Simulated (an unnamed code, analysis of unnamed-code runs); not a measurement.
**Charge state 0 of V_O (F centre) in MgO (Fm-3m)**

How does the lattice of MgO (Fm-3m) respond to V_O (F centre) at charge 0, and which states lie at the filling edge? The model is a cell of 128 host atoms with 1 O taken out.

Method: plane-wave PAW DFT, PBEsol; relaxation and single points of a defect supercell, in the unnamed code.

## (1) Set-up

The cell holds 127 atoms: 64 Mg and 63 O. Cell: a = 11.920 Å, b = 11.920 Å, c = 11.920 Å, α = 60.0°, β = 60.0°, γ = 60.0°. It derives from MgO (space group Fm-3m). Nearest the centre at fractional (0.375, 0.625, 0.375): Mg52 at 2.11 Å, Mg82 at 2.11 Å, Mg90 at 2.11 Å, Mg84 at 2.11 Å, Mg58 at 2.11 Å, Mg60 at 2.11 Å, O46 at 2.98 Å, O22 at 2.98 Å.

The host's dielectric constants go in as inputs: 3.25 for the electrons alone, 10.37 with the ions, from a response run on this crystal (DFPT, PBEsol) at that run's own cell.

The cell's shortest repeat is 11.9 Å.

## (2) Relaxing the atoms, PBEsol

Each atom starts 0.05 Å or so off its site in a random direction: a symmetric start keeps its symmetry, and would miss off-centre moves and Jahn–Teller distortions. Forces are taken at the zone centre alone.

Input file q0.relax_smeared/input.yaml:

```yaml
crystal:
  lattice:
    - [0.0, 2.1072019, 2.1072019]
    - [2.1072019, 0.0, 2.1072019]
    - [2.1072019, 2.1072019, 0.0]
  atoms:
    - { symbol: Mg, position: [0.0, 0.0, 0.0] }
    - { symbol: O, position: [0.5, 0.5, 0.5] }
  supercell: [4, 4, 4]
  defects: [{ vacancy: 51 }]
basis:
  ecutwfc: 420
  xc_grid: 2
hamiltonian:
  xc: pbesol
kpoints:
  mp_grid: { grid: [1, 1, 1] }
scf:
  occupations: { method: fermi_dirac, width: 0.01 }
  max_iter: 80
output:
  forces: true
  charged_corrections: { epsilon: 3.25, static_epsilon: 10.37 }
relax:
  f_tol: 0.01
  max_steps: 80
  random_displacement: { amplitude: 0.05, seed: 8 }
checkpoint:
  write: "../q0.relax_smeared.run"
  compress: false
  write_wavefunctions: true
  write_every: 100000
```

Launch:

```bash
$ dft run input.yaml --threads 4 --pin off --max-ram 18841MiB --backend cpu --events-out ev --progress --plain --runs-dir out
```

Numbers of over 12 decimals in the logs are rounded to 6 here.

The log of the run:

```text
[... repeated set-up lines and file paths are left out, and long positions are rounded to six places ...]
Engine: dft, aarch64-unknown-linux-gnu
Pseudopotentials: kind: paw
Pseudopotential: Mg, paw, valence charge 10, recommended cutoff 420 eV (normal), Mg.paw
Pseudopotential: O, paw, valence charge 6, recommended cutoff 420 eV (normal), O.paw
Functional definition: PBEsol
  exchange = pbesol_x
  correlation = pbesol_c
Crystal: 127 atoms, lattice volume = 1197.646 Å³
Basis set: ecut = 420 eV, 23409 PW (Γ), exchange–correlation on 160×160×160 points (8 copies of the dense FFT grid, shifted against one another)
Bands: 636, of which v1, the nominal top of the filled ones, is band 509 counted from 1 (508 counted from 0)
Symmetry: 1 space group operations
k-points: 1
Non-local potential: Mg, projectors of the file, l = 0: 3, l = 1: 2, l = 2: 1
Non-local potential: O, projectors of the file, l = 0: 2, l = 1: 2, l = 2: 1
PAW form: soft (Blöchl's): semilocal exchange-correlation on the pseudo side does not see the compensation charge
PAW frozen core: Mg, regenerated for the run's functional, and the local potential with it (the file was generated under x = pbe(κ = 0.804, μ = 0.219515), c = pbe(β = 0.066725))
PAW frozen core: O, regenerated for the run's functional, and the local potential with it (the file was generated under x = pbe(κ = 0.804, μ = 0.219515), c = pbe(β = 0.066725))
PAW one-centre angular grid: Mg, 110 points (default); XC on 64 Gauss nodes
PAW one-centre angular grid: O, 110 points (default); XC on 64 Gauss nodes
Initial density: superposition of atomic densities (neutral atoms: chi_scale 0, normalization atom), corrected by the library's trained network
Initial wavefunctions: pseudopotential atomic-orbital guess
Functional: x = pbesol(κ = 0.804, μ = 0.123457), c = pbesol(β = 0.046)
SCF iter   1: F=—  HF=-157888.798378 eV  |F-HF|=—  |Δ(HF+E_count)|=         —  Δρ=1.40e-2  dr2=1.84e0  ethr=1.77e-3  ⟨swp⟩=6.0  Hψ=2694  notcnv=0  defer=34
preconditioner: auto → Resta (q_TF=auto, 2.655 Å⁻¹)  ε∞=3.4  [insulator: Δε(μ)=2.692 eV  Ē_g=15.525 eV  σ=0.010 eV  W_gap=1.00  n_scr=338 (ndim 8)  ℏωp=24.1 eV  f_vac=0.000  D(μ)=0.00/eV (n_scr^D=0)  ε∞_Penn≈3.4]
SCF iter   2: F=—  HF=-157888.297742 eV  |F-HF|=—  |Δ(HF+E_count)|=   5.01e-1  Δρ=4.47e-3  dr2=2.36e-1  ethr=1.81e-4  ⟨swp⟩=2.0  Hψ=809  notcnv=0  defer=123
SCF iter   3: F=—  HF=-157888.238874 eV  |F-HF|=—  |Δ(HF+E_count)|=   5.89e-2  Δρ=9.83e-4  dr2=6.49e-3  ethr=2.31e-5  ⟨swp⟩=2.0  Hψ=769  notcnv=0  defer=123
SCF iter   4: F=—  HF=-157888.238365 eV  |F-HF|=—  |Δ(HF+E_count)|=   5.09e-4  Δρ=2.40e-4  dr2=5.98e-4  ethr=6.37e-7  ⟨swp⟩=2.0  Hψ=599  notcnv=0  defer=123
SCF iter   5: F=—  HF=-157888.239087 eV  |F-HF|=—  |Δ(HF+E_count)|=   7.23e-4  Δρ=6.27e-5  dr2=5.41e-5  ethr=5.87e-8  ⟨swp⟩=2.0  Hψ=1080  notcnv=0  defer=123
SCF iter   6: F=—  HF=-157888.239081 eV  |F-HF|=—  |Δ(HF+E_count)|=   6.53e-6  Δρ=3.23e-5  dr2=1.13e-5  ethr=5.32e-9  ⟨swp⟩=2.0  Hψ=765  notcnv=0  defer=123
SCF iter   7: F=-157888.239077 eV  HF=-157888.239078 eV  |F-HF|=3.00e-7  |Δ(HF+E_count)|=   3.20e-6  Δρ=5.25e-6  dr2=3.82e-7  ethr=2.46e-10  ⟨swp⟩=4.0  Hψ=1652  notcnv=0
SCF 1 converged in 7 iterations: F = -157888.239077 eV  dr2 = 3.82e-7
  greatest PAW one-centre occupation: 1.000 electrons in one spin orbital (limit 2), on the Mg atom at site 93 (counted from 0), in its partial waves of l = 0
relax step   1: F+E_penalty+E_count = -157888.23907725 eV  Δ(F+E_penalty+E_count) = +0.000e0 eV  max|allowed force component| = 9.159e-1 eV/Å  Δτ_max = 0.0000 Å  (7 SCF iters, dr2 threshold 2.50e-6 eV, accepted)
[... the SCF cycles and remarks between the steps are left out from here to the last step ...]
relax step   2: F+E_penalty+E_count = -157889.46275046 eV  Δ(F+E_penalty+E_count) = -1.224e0 eV  max|allowed force component| = 4.564e-1 eV/Å  Δτ_max = 0.0464 Å  (6 SCF iters, dr2 threshold 5.24e-5 eV, accepted)
relax step   3: F+E_penalty+E_count = -157890.07478779 eV  Δ(F+E_penalty+E_count) = -6.120e-1 eV  max|allowed force component| = 1.262e-2 eV/Å  Δτ_max = 0.0523 Å  (6 SCF iters, dr2 threshold 1.30e-5 eV, accepted)
relax step   4: F+E_penalty+E_count = -157890.07478796 eV  Δ(F+E_penalty+E_count) = -1.756e-7 eV  max|allowed force component| = 1.263e-2 eV/Å  Δτ_max = 0.0000 Å  (6 SCF iters, accepted)
SCF iter   1: F=—  HF=-157890.074519 eV  |F-HF|=—  |Δ(HF+E_count)|=         —  Δρ=1.11e-4  dr2=9.18e-5  ethr=1.22e-7  ⟨swp⟩=5.0  Hψ=1278  notcnv=0  defer=123
SCF iter   2: F=—  HF=-157890.074973 eV  |F-HF|=—  |Δ(HF+E_count)|=   4.54e-4  Δρ=6.07e-5  dr2=2.93e-5  ethr=9.02e-9  ⟨swp⟩=1.0  Hψ=732  notcnv=0  defer=123
SCF iter   3: F=—  HF=-157890.074967 eV  |F-HF|=—  |Δ(HF+E_count)|=   6.72e-6  Δρ=5.67e-6  dr2=2.11e-7  ethr=2.87e-9  ⟨swp⟩=2.0  Hψ=958  notcnv=0  defer=123
iter 4 did not close the SCF: its close was put off for the readings that it lacked (scf_convergence_deferred on its scf_iter line)
SCF iter   4: F=-157890.074967 eV  HF=-157890.074967 eV  |F-HF|=6.72e-9  |Δ(HF+E_count)|=   1.81e-8  Δρ=1.65e-6  dr2=2.29e-8  ethr=2.07e-11  ⟨swp⟩=2.0  Hψ=1022  notcnv=0  defer=123
iter 5 did not close the SCF: its close was put off for the readings that it lacked (scf_convergence_deferred on its scf_iter line)
SCF iter   5: F=-157890.074967 eV  HF=-157890.074967 eV  |F-HF|=5.24e-10  |Δ(HF+E_count)|=  3.78e-10  Δρ=3.26e-7  dr2=1.60e-9  ethr=2.25e-12  ⟨swp⟩=2.0  Hψ=925  notcnv=0  defer=123
SCF iter   6: F=-157890.074967 eV  HF=-157890.074967 eV  |F-HF|=5.82e-11  |Δ(HF+E_count)|=  2.91e-11  Δρ=7.83e-8  dr2=1.26e-10  ethr=1.00e-12  ⟨swp⟩=1.0  Hψ=1154  notcnv=0
SCF 5 converged in 6 iterations: F = -157890.074967 eV  dr2 = 1.26e-10
relax step   5: F+E_penalty+E_count = -157890.07496652 eV  Δ(F+E_penalty+E_count) = -1.786e-4 eV  max|allowed force component| = 1.641e-3 eV/Å  Δτ_max = 0.0016 Å  (6 SCF iters, accepted)
NSCF: frozen V_eff on 1 k-points
the band table was solved once a step of the walk had ended and its energy, with any forces and stress, was formed, with the checks that follow a solve (2186 applications of the Hamiltonian). They found nothing against the state; [...]
SCF converged after 6 iterations
Free energy (F): -157890.074967 eV
Harris-Foulkes:  -157890.074967 eV  (|F-HF|=5.82e-11)
Internal energy: -157890.074967 eV  (E = F + TS)
E sigma→0 (E₀):  -157890.074967 eV
Fermi energy:    11.573345 eV
--- Per-component energies (eV) ---
  E_band       = -18783.452082
  E_kinetic    = 16141.777720
  E_local      = -102932.187024  (includes V_loc(G=0)·N_el)
  E_nonlocal   = 9152.598320
  E_hartree    = 35607.007685
  E_xc         = -6575.007933
  E_vxc        = -8472.243821  (∫ρ·V_xc dr)
  E_paw        = -27566.389064  (= ΣΔE_a)
  E_vpaw       = -3887.571090  (= ΣTr[D̂ρ^β])
  E_aug_tail   = 0.158547  (compensation charges beyond the density's cutoff)
  E_ewald      = -81724.023540
  E_core_change = 5.990323  (= ΣΔE_core)
  E_smearing   = -0.000000  (= −TS)
  E_closure    = 0.000000  (closes the sum)
  Σ components = -157890.074967   (vs F -157890.074967, Δ=0.00e0)
--- Forces (eV/Å), atoms counted from 1 ---
  atom   1  Mg    -0.00002576     0.00027457     0.00001892
  atom   2  O      0.00012952    -0.00013256     0.00006935
  [... 49 atoms left out ...]
  atom  52  Mg    -0.00019699    -0.00032005     0.00037510
  atom  53  O      0.00082619     0.00079057     0.00006141
  [... 4 atoms left out ...]
  atom  58  Mg    -0.00008922     0.00057645     0.00001760
  atom  59  O      0.00102560     0.00029457     0.00080855
  atom  60  Mg    -0.00013151    -0.00049634     0.00000478
  [... 14 atoms left out ...]
  atom  75  O     -0.00091196     0.00116309    -0.00005097
  [... 6 atoms left out ...]
  atom  82  Mg     0.00052049    -0.00016455    -0.00013991
  atom  83  O      0.00011676     0.00099112     0.00067553
  atom  84  Mg    -0.00015878    -0.00003892    -0.00018041
  [... 5 atoms left out ...]
  atom  90  Mg    -0.00044593    -0.00035552    -0.00023169
  [... 37 atoms left out ...]
  max |Σ_I F_I| component: 1.31e-5 eV/Å
--- Band table (eV) ---
  k-point 0: bands = ["-63.9724", "-63.9698", "-63.9698", "-63.9698", [... 628 left out ...] "20.3521", "20.3524", "20.3697", "20.3697"]
--- Relaxed structure (5 steps of the walk, 5 accepted, 0 SCFs on fresh bases) ---
  F+E_penalty+E_count = -157890.07496652 eV   max|allowed force component| = 1.641e-3 eV/Å
  atoms:
    - { symbol: Mg, position: [0.000381, -0.000167, -0.000564] }
    - { symbol: O, position: [0.125389, 0.124816, 0.124442] }
    [... 49 atoms left out ...]
    - { symbol: Mg, position: [0.249223, 0.498540, 0.500728] }
    - { symbol: O, position: [0.375448, 0.624767, 0.625122] }
    [... 4 atoms left out ...]
    - { symbol: Mg, position: [0.249220, 0.750994, 0.248273] }
    - { symbol: O, position: [0.375447, 0.875388, 0.374499] }
    - { symbol: Mg, position: [0.249226, 0.750988, 0.500726] }
    [... 14 atoms left out ...]
    - { symbol: O, position: [0.626067, 0.374149, 0.374499] }
    [... 6 atoms left out ...]
    - { symbol: Mg, position: [0.501676, 0.498541, 0.248273] }
    - { symbol: O, position: [0.626070, 0.624769, 0.374499] }
    - { symbol: Mg, position: [0.501672, 0.498545, 0.500722] }
    [... 5 atoms left out ...]
    - { symbol: Mg, position: [0.501671, 0.750992, 0.248279] }
    [... 37 atoms left out ...]
```

The job ended after 1.7 min (4 threads of Arm Neoverse V1, shared host; peak memory 2.5 GiB; 6.4 min of CPU time).

Relaxation path:

```csv
step,energy less that of the first step (eV),largest force component (eV/Å)
1,0.0000,0.9159
2,-1.2237,0.4564
3,-1.8357,0.0126
4,-1.8357,0.0126
5,-1.8359,0.0016
```

The atoms that moved most (Å, from the sites as typed, ahead of the random displacement, the mean shift of all atoms taken out):

```csv
atom,dx,dy,dz,length
Mg58,0.000,-0.021,0.000,0.021
Mg82,-0.021,0.000,0.000,0.021
Mg52,0.000,0.000,-0.021,0.021
Mg90,0.000,0.000,0.021,0.021
Mg60,0.021,0.000,0.000,0.021
Mg84,0.000,0.021,0.000,0.021
O83,0.000,0.005,0.005,0.007
O53,0.005,0.005,0.000,0.007
```

The largest force component ends at 0.0016 eV/Å, within the tolerance of 0.01 eV/Å. The energy fell by 1.84 eV, counted from the randomly displaced start.

Neighbours of the ideal centre at the end:

```csv
atom,distance (Å)
Mg60,2.122
Mg52,2.126
Mg84,2.127
Mg58,2.128
Mg90,2.130
Mg82,2.134
O22,2.982
O53,2.983
O28,2.983
O59,2.984
O46,2.986
O20,2.986
O83,2.988
O57,2.989
O44,2.990
O75,2.991
```

(Part 1 of 2 ends here.)

[Logs are printed without paths, hosts, clocks, repeated set-up lines and the standing remarks that a program may print on its own settings, such as how far it seeks lower states.]

[Hosts, paths, dates, database ids (printed as entryN), source tags and the programs' standing remarks are cut or masked in the printed files.]

[A defect's name tells the site on which it was built; relaxed atoms can leave that site.]

[For some hosts the program warned that the k-mesh of the response run may be too coarse for force constants and the static dielectric constant; such warnings are not shown here.]
